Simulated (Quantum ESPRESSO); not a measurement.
## Phonon transport in SrCl2 (Fm-3m) with pw.x and phono3py

Aim: the lattice thermal conductivity of SrCl2, from forces on displaced supercells.

Measurements to reproduce:
- thermal conductivity 2.3 W/m/K near room temperature (given in “Predicting the lattice thermal conductivity of solids by solving the Boltzmann transport equation: AFLOW - AAPL an automated, accurate and efficient framework”, 2017, arXiv:1611.05481)

Calculated with Quantum ESPRESSO 7.5; DFT LDA, scalar-relativistic, plane waves, GBRV ultrasoft pseudopotentials.

### Step 1. The structure

Symmetry: Fm-3m, No. 225, cubic system. The conventional cell has a = 6.977 Å, b = 6.977 Å, c = 6.977 Å, α = 90.00°, β = 90.00°, γ = 90.00°. Nearest to Sr lie 8 Cl at 3.02 Å. Nearest to Cl lie 4 Sr at 3.02 Å. Farther neighbours and most contacts between anions are not listed.

### Step 2. A first coarse run

A cheap single point shows whether the cell is a metal or an insulator and how far it is from rest; that sets the k-mesh and the occupations of what follows.

The input, probe.in:

```
&CONTROL
  calculation = 'scf'
  prefix      = 'x'
  outdir      = './tmp'
  pseudo_dir  = './pseudo'
  tprnfor     = .true.
  tstress     = .true.
  verbosity   = 'high'
/
&SYSTEM
  ibrav       = 0
  nat         = 3
  ntyp        = 2
  ecutwfc     = 40.0
  ecutrho     = 240.0
  occupations = 'smearing'
  smearing    = 'gaussian'
  degauss     = 0.01
/
&ELECTRONS
  conv_thr         = 1.0d-07
  mixing_beta      = 0.7
  electron_maxstep = 100
/
ATOMIC_SPECIES
 Sr     87.6200  Sr.upf
 Cl     35.4500  Cl.upf
CELL_PARAMETERS angstrom
     0.000000000    3.488350000    3.488350000
     3.488350000    0.000000000    3.488350000
     3.488350000    3.488350000    0.000000000
ATOMIC_POSITIONS crystal
 Sr     0.000000000   0.000000000   0.000000000
 Cl     0.250000000   0.250000000   0.250000000
 Cl     0.750000000   0.750000000   0.750000000
K_POINTS automatic
 4 4 4 0 0 0
```

Run with:

```console
$ OMP_NUM_THREADS=1 mpirun -n 8 pw.x -nk 8 -in probe.in > probe.out
```

The program printed:

```text
Program PWSCF v.7.5

     This program is part of the open-source Quantum ESPRESSO suite
     for quantum simulation of materials; please cite
         "P. Giannozzi et al., J. Phys.:Condens. Matter 21 395502 (2009);
         "P. Giannozzi et al., J. Phys.:Condens. Matter 29 465901 (2017);
         "P. Giannozzi et al., J. Chem. Phys. 152 154105 (2020);
     in publications or presentations arising from this work. More details at

     Message from routine setup:
     using ibrav=0 with symmetry is DISCOURAGED, use correct ibrav instead

     G-vector sticks info
     --------------------
     sticks:   dense  smooth     PW     G-vecs:    dense   smooth      PW
     Sum        1417     955    283                35845    19603    3119

     Using Slab Decomposition

     bravais-lattice index     =            0
     lattice parameter (alat)  =       9.3225  a.u.
     unit-cell volume          =     572.9105 (a.u.)^3
     number of atoms/cell      =            3
     number of atomic types    =            2
     number of electrons       =        24.00
     number of Kohn-Sham states=           16
     kinetic-energy cutoff     =      40.0000  Ry
     charge density cutoff     =     240.0000  Ry
     scf convergence threshold =      1.0E-07
     mixing beta               =       0.7000
     number of iterations used =            8  plain     mixing
     Exchange-correlation=  SLA  PZ   NOGX NOGC
                           (   1   1   0   0   0   0   0)

     celldm(1)=   9.322533  celldm(2)=   0.000000  celldm(3)=   0.000000
     celldm(4)=   0.000000  celldm(5)=   0.000000  celldm(6)=   0.000000

     crystal axes: (cart. coord. in units of alat)
               a(1) = (   0.000000   0.707107   0.707107 )
               a(2) = (   0.707107   0.000000   0.707107 )
               a(3) = (   0.707107   0.707107   0.000000 )

     reciprocal axes: (cart. coord. in units 2 pi/alat)
               b(1) = ( -0.707107  0.707107  0.707107 )
               b(2) = (  0.707107 -0.707107  0.707107 )
               b(3) = (  0.707107  0.707107 -0.707107 )

     PseudoPot. # 1 for Sr read from file:
     ./pseudo/Sr.upf
     Pseudo is Ultrasoft + core correction, Zval = 10.0
     Using radial grid of  883 points,  6 beta functions with:
                l(1) =   0
                l(2) =   0
                l(3) =   1
                l(4) =   1
                l(5) =   2
                l(6) =   2
     Q(r) pseudized with  6 coefficients,  rinner =    1.400   1.400   1.400
                                                       1.400   1.400

     PseudoPot. # 2 for Cl read from file:
     ./pseudo/Cl.upf
     Pseudo is Ultrasoft + core correction, Zval =  7.0
     Using radial grid of  909 points,  6 beta functions with:
                l(1) =   0
                l(2) =   0
                l(3) =   1
                l(4) =   1
                l(5) =   2
                l(6) =   2
     Q(r) pseudized with  8 coefficients,  rinner =    1.300   1.300   1.300
                                                       1.300   1.300

     atomic species   valence    mass     pseudopotential
     Sr               10.00    87.62000     Sr( 1.00)
     Cl                7.00    35.45000     Cl( 1.00)

     48 Sym. Ops., with inversion, found

                                    s                        frac. trans.

      isym =  1     identity

 cryst.   s( 1) = (     1          0          0      )
                  (     0          1          0      )
                  (     0          0          1      )

 cart.    s( 1) = (  1.0000000 -0.0000000  0.0000000 )
                  ( -0.0000000  1.0000000  0.0000000 )
                  ( -0.0000000  0.0000000  1.0000000 )

      isym =  2     180 deg rotation - cart. axis [0,0,1]

 cryst.   s( 2) = (     0          1         -1      )
                  (     1          0         -1      )
                  (     0          0         -1      )

 cart.    s( 2) = ( -1.0000000  0.0000000  0.0000000 )
                  (  0.0000000 -1.0000000  0.0000000 )
                  (  0.0000000 -0.0000000  1.0000000 )

      isym =  3     180 deg rotation - cart. axis [0,1,0]

 cryst.   s( 3) = (     0         -1          1      )
                  (     0         -1          0      )
                  (     1         -1          0      )

 cart.    s( 3) = ( -1.0000000 -0.0000000 -0.0000000 )
                  (  0.0000000  1.0000000 -0.0000000 )
                  (  0.0000000  0.0000000 -1.0000000 )

      isym =  4     180 deg rotation - cart. axis [1,0,0]

 cryst.   s( 4) = (    -1          0          0      )
                  (    -1          0          1      )
                  (    -1          1          0      )

 cart.    s( 4) = (  1.0000000  0.0000000 -0.0000000 )
                  ( -0.0000000 -1.0000000 -0.0000000 )
                  ( -0.0000000 -0.0000000 -1.0000000 )

      isym =  5     180 deg rotation - cart. axis [1,1,0]

 cryst.   s( 5) = (    -1          0          1      )
[...]
cart.    s( 5) = ( -0.0000000  1.0000000 -0.0000000 )
[...]
isym =  6     180 deg rotation - cart. axis [1,-1,0]

 cryst.   s( 6) = (     0         -1          0      )
[...]
cart.    s( 6) = (  0.0000000 -1.0000000 -0.0000000 )
[...]
isym =  7      90 deg rotation - cart. axis [0,0,-1]

 cryst.   s( 7) = (     0          1          0      )
[...]
cart.    s( 7) = (  0.0000000  1.0000000  0.0000000 )
[...]
isym =  8      90 deg rotation - cart. axis [0,0,1]

 cryst.   s( 8) = (     1          0         -1      )
[...]
cart.    s( 8) = ( -0.0000000 -1.0000000  0.0000000 )
[...]
isym =  9     180 deg rotation - cart. axis [1,0,1]

 cryst.   s( 9) = (    -1          1          0      )
[...]
cart.    s( 9) = (  0.0000000  0.0000000  1.0000000 )
[...]
isym = 10     180 deg rotation - cart. axis [-1,0,1]

 cryst.   s(10) = (     0          0         -1      )
[...]
cart.    s(10) = ( -0.0000000  0.0000000 -1.0000000 )
[...]
isym = 11      90 deg rotation - cart. axis [0,1,0]

 cryst.   s(11) = (     0          0          1      )
[...]
cart.    s(11) = ( -0.0000000 -0.0000000  1.0000000 )
[...]
isym = 12      90 deg rotation - cart. axis [0,-1,0]

 cryst.   s(12) = (     1         -1          0      )
[...]
End of self-consistent calculation

          k = 0.0000 0.0000 0.0000 (  2445 PWs)   bands (ev):

   -29.8089 -11.8405 -11.8405 -11.8405 -10.3364  -9.4582   0.7308   0.7308
     0.7308   2.5690   2.5690   2.5690   7.7929   8.7475   8.7475  11.5471

     occupation numbers
     1.0000   1.0000   1.0000   1.0000   1.0000   1.0000   1.0000   1.0000
     1.0000   1.0000   1.0000   1.0000   0.0000   0.0000   0.0000   0.0000

          k = 0.1768 0.1768-0.1768 (  2451 PWs)   bands (ev):

   -29.8072 -12.0165 -11.8480 -11.8480 -10.0439  -9.5585   0.9516   0.9516
     1.1044   1.9437   2.2521   2.2521   8.9506   9.1437   9.1437  10.4017

     occupation numbers
     1.0000   1.0000   1.0000   1.0000   1.0000   1.0000   1.0000   1.0000
     1.0000   1.0000   1.0000   1.0000   0.0000   0.0000   0.0000   0.0000

          k =-0.3536-0.3536 0.3536 (  2452 PWs)   bands (ev):

   -29.8055 -12.1461 -11.8555 -11.8555  -9.9240  -9.5188   1.2980   1.2980
     1.3515   1.5433   1.8396   1.8396   9.3801   9.3801  10.2395  10.3348

     occupation numbers
     1.0000   1.0000   1.0000   1.0000   1.0000   1.0000   1.0000   1.0000
     1.0000   1.0000   1.0000   1.0000   0.0000   0.0000   0.0000   0.0000

          k = 0.3536 0.0000 0.0000 (  2429 PWs)   bands (ev):

   -29.8067 -12.0561 -11.8585 -11.8585  -9.9158  -9.6196   0.8348   0.8348
     1.1144   1.6783   2.5770   2.5770   8.6561   9.2811   9.3190  10.8108

     occupation numbers
     1.0000   1.0000   1.0000   1.0000   1.0000   1.0000   1.0000   1.0000
     1.0000   1.0000   1.0000   1.0000   0.0000   0.0000   0.0000   0.0000

          k =-0.1768-0.5303 0.5303 (  2437 PWs)   bands (ev):

[...]
occupation numbers
[...]
k = 0.0000-0.3536 0.3536 (  2437 PWs)   bands (ev):

[...]
occupation numbers
[...]
k =-0.7071 0.0000 0.0000 (  2450 PWs)   bands (ev):

   -29.8044 -12.2113 -11.8764 -11.8764  -9.7697  -9.5343   0.0542   0.9895
     0.9895   2.5015   2.5015   2.9143   8.0708   9.7404  10.3097  10.7752

     occupation numbers
     1.0000   1.0000   1.0000   1.0000   1.0000   1.0000   1.0000   1.0000
     1.0000   1.0000   1.0000   1.0000   0.0000   0.0000   0.0000   0.0000

          k =-0.7071 0.3536 0.0000 (  2468 PWs)   bands (ev):

   -29.8044 -12.0545 -12.0545 -11.8768  -9.6414  -9.6414   0.3593   0.6135
     1.6679   1.6679   2.5911   2.8097   8.8278   9.6505   9.9146   9.9146

     occupation numbers
     1.0000   1.0000   1.0000   1.0000   1.0000   1.0000   1.0000   1.0000
     1.0000   1.0000   1.0000   1.0000   0.0000   0.0000   0.0000   0.0000

     the Fermi energy is     4.6432 ev

!    total energy              =    -137.34228348 Ry
     estimated scf accuracy    <          1.1E-09 Ry
     smearing contrib. (-TS)   =      -0.00000000 Ry
     internal energy E=F+TS    =    -137.34228348 Ry

     The total energy is F=E-TS. E is the sum of the following terms:
     one-electron contribution =     -29.39946214 Ry
     hartree contribution      =      23.13822741 Ry
     xc contribution           =     -37.09336109 Ry
     ewald contribution        =     -93.98768766 Ry

     convergence has been achieved in   8 iterations

     negative rho (up, down):  9.314E-02 0.000E+00

     Forces acting on atoms (cartesian axes, Ry/au):

     atom    1 type  1   force =     0.00000000   -0.00000000   -0.00000000
     atom    2 type  2   force =    -0.00000000    0.00000000    0.00000000
     atom    3 type  2   force =     0.00000000   -0.00000000   -0.00000000
     The non-local contrib.  to forces
     atom    1 type  1   force =    -0.00000000    0.00000000    0.00000000
     atom    2 type  2   force =    -0.00000000   -0.00000000    0.00000000
     atom    3 type  2   force =     0.00000000    0.00000000   -0.00000000
     The ionic contribution  to forces
     atom    1 type  1   force =    -0.00000000   -0.00000000   -0.00000000
     atom    2 type  2   force =    -0.00000000    0.00000000   -0.00000000
     atom    3 type  2   force =     0.00000000   -0.00000000   -0.00000000
     The local contribution  to forces
     atom    1 type  1   force =     0.00000000    0.00000000    0.00000000
     atom    2 type  2   force =     0.00000000    0.00000000    0.00000000
     atom    3 type  2   force =     0.00000000    0.00000000    0.00000000
     The core correction contribution to forces
     atom    1 type  1   force =     0.00000000    0.00000000   -0.00000000
     atom    2 type  2   force =     0.00000000   -0.00000000    0.00000000
     atom    3 type  2   force =    -0.00000000   -0.00000000   -0.00000000
     The Hubbard contrib.    to forces
     atom    1 type  1   force =     0.00000000    0.00000000    0.00000000
     atom    2 type  2   force =     0.00000000    0.00000000    0.00000000
     atom    3 type  2   force =     0.00000000    0.00000000    0.00000000
     The SCF correction term to forces
     atom    1 type  1   force =    -0.00000000    0.00000000    0.00000000
     atom    2 type  2   force =     0.00000000   -0.00000000   -0.00000000
     atom    3 type  2   force =    -0.00000000   -0.00000000    0.00000000

     Total force =     0.000000     Total SCF correction =     0.000000

     Computing stress (Cartesian axis) and pressure

     negative rho (up, down):  9.314E-02 0.000E+00
          total   stress  (Ry/bohr**3)                   (kbar)     P=      -28.76
  -0.00019549   0.00000000   0.00000000          -28.76        0.00        0.00
  -0.00000000  -0.00019549   0.00000000           -0.00      -28.76        0.00
   0.00000000   0.00000000  -0.00019549            0.00        0.00      -28.76

     kinetic stress (kbar)   7377.91      0.00     -0.00
                                0.00   7377.91     -0.00
                               -0.00     -0.00   7377.91

     local   stress (kbar)  -5867.34      0.00      0.00
                                0.00  -5867.34      0.00
                                0.00      0.00  -5867.34

     nonloc. stress (kbar)   6741.80     -0.00     -0.00
                               -0.00   6741.80     -0.00
                               -0.00     -0.00   6741.80

     hartree stress (kbar)   1980.39     -0.00      0.00
                               -0.00   1980.39     -0.00
                                0.00     -0.00   1980.39

     exc-cor stress (kbar)   2338.77      0.00      0.00
                                0.00   2338.77      0.00
                                0.00      0.00   2338.77

     corecor stress (kbar)  -4555.93     -0.00      0.00
                               -0.00  -4555.93     -0.00
                                0.00     -0.00  -4555.93

     ewald   stress (kbar)  -8044.34      0.00      0.00
                                0.00  -8044.34      0.00
                                0.00      0.00  -8044.34

     hubbard stress (kbar)      0.00      0.00      0.00
                                0.00      0.00      0.00
                                0.00      0.00      0.00

     DFT-D   stress (kbar)      0.00      0.00      0.00
[...]
XDM     stress (kbar)      0.00      0.00      0.00
[...]
dft-nl  stress (kbar)      0.00      0.00      0.00
                                0.00      0.00      0.00
                                0.00      0.00      0.00

     TS-vdW  stress (kbar)      0.00      0.00      0.00
                                0.00      0.00      0.00
                                0.00      0.00      0.00

     MDB     stress (kbar)      0.00      0.00      0.00
                                0.00      0.00      0.00
                                0.00      0.00      0.00

     3D-RISM stress (kbar)      0.00      0.00      0.00
                                0.00      0.00      0.00
                                0.00      0.00      0.00

     Writing all to output data dir ./tmp/x.save/ :
     XML data file, charge density, pseudopotentials, collected wavefunctions

   JOB DONE.
```

Wall time 2.3 s (8 MPI ranks of Arm Neoverse V2, shared host).

A gap read on the k-mesh alone can miss the band edges.

This step gave:

```yaml
volume_per_atom: 28.30 Å³
pressure: -2.876 GPa
gap_on_the_k_mesh: 4.879 eV
```

The start is under -2.9 GPa at this level and looks like an insulator or semiconductor on this mesh.

(Part 1 of 5 ends here.)

[Logs are printed without paths, hosts, clocks, repeated set-up lines and the standing remarks that a program may print on its own settings, such as how far it seeks lower states.]

[Hosts, paths, dates, database ids (printed as entryN), source tags and the programs' standing remarks are cut or masked in the printed files.]

[A step with changed settings may run another functional than the one named; its input shows which.]

[Of the runs on displaced cells, only some may be shown.]
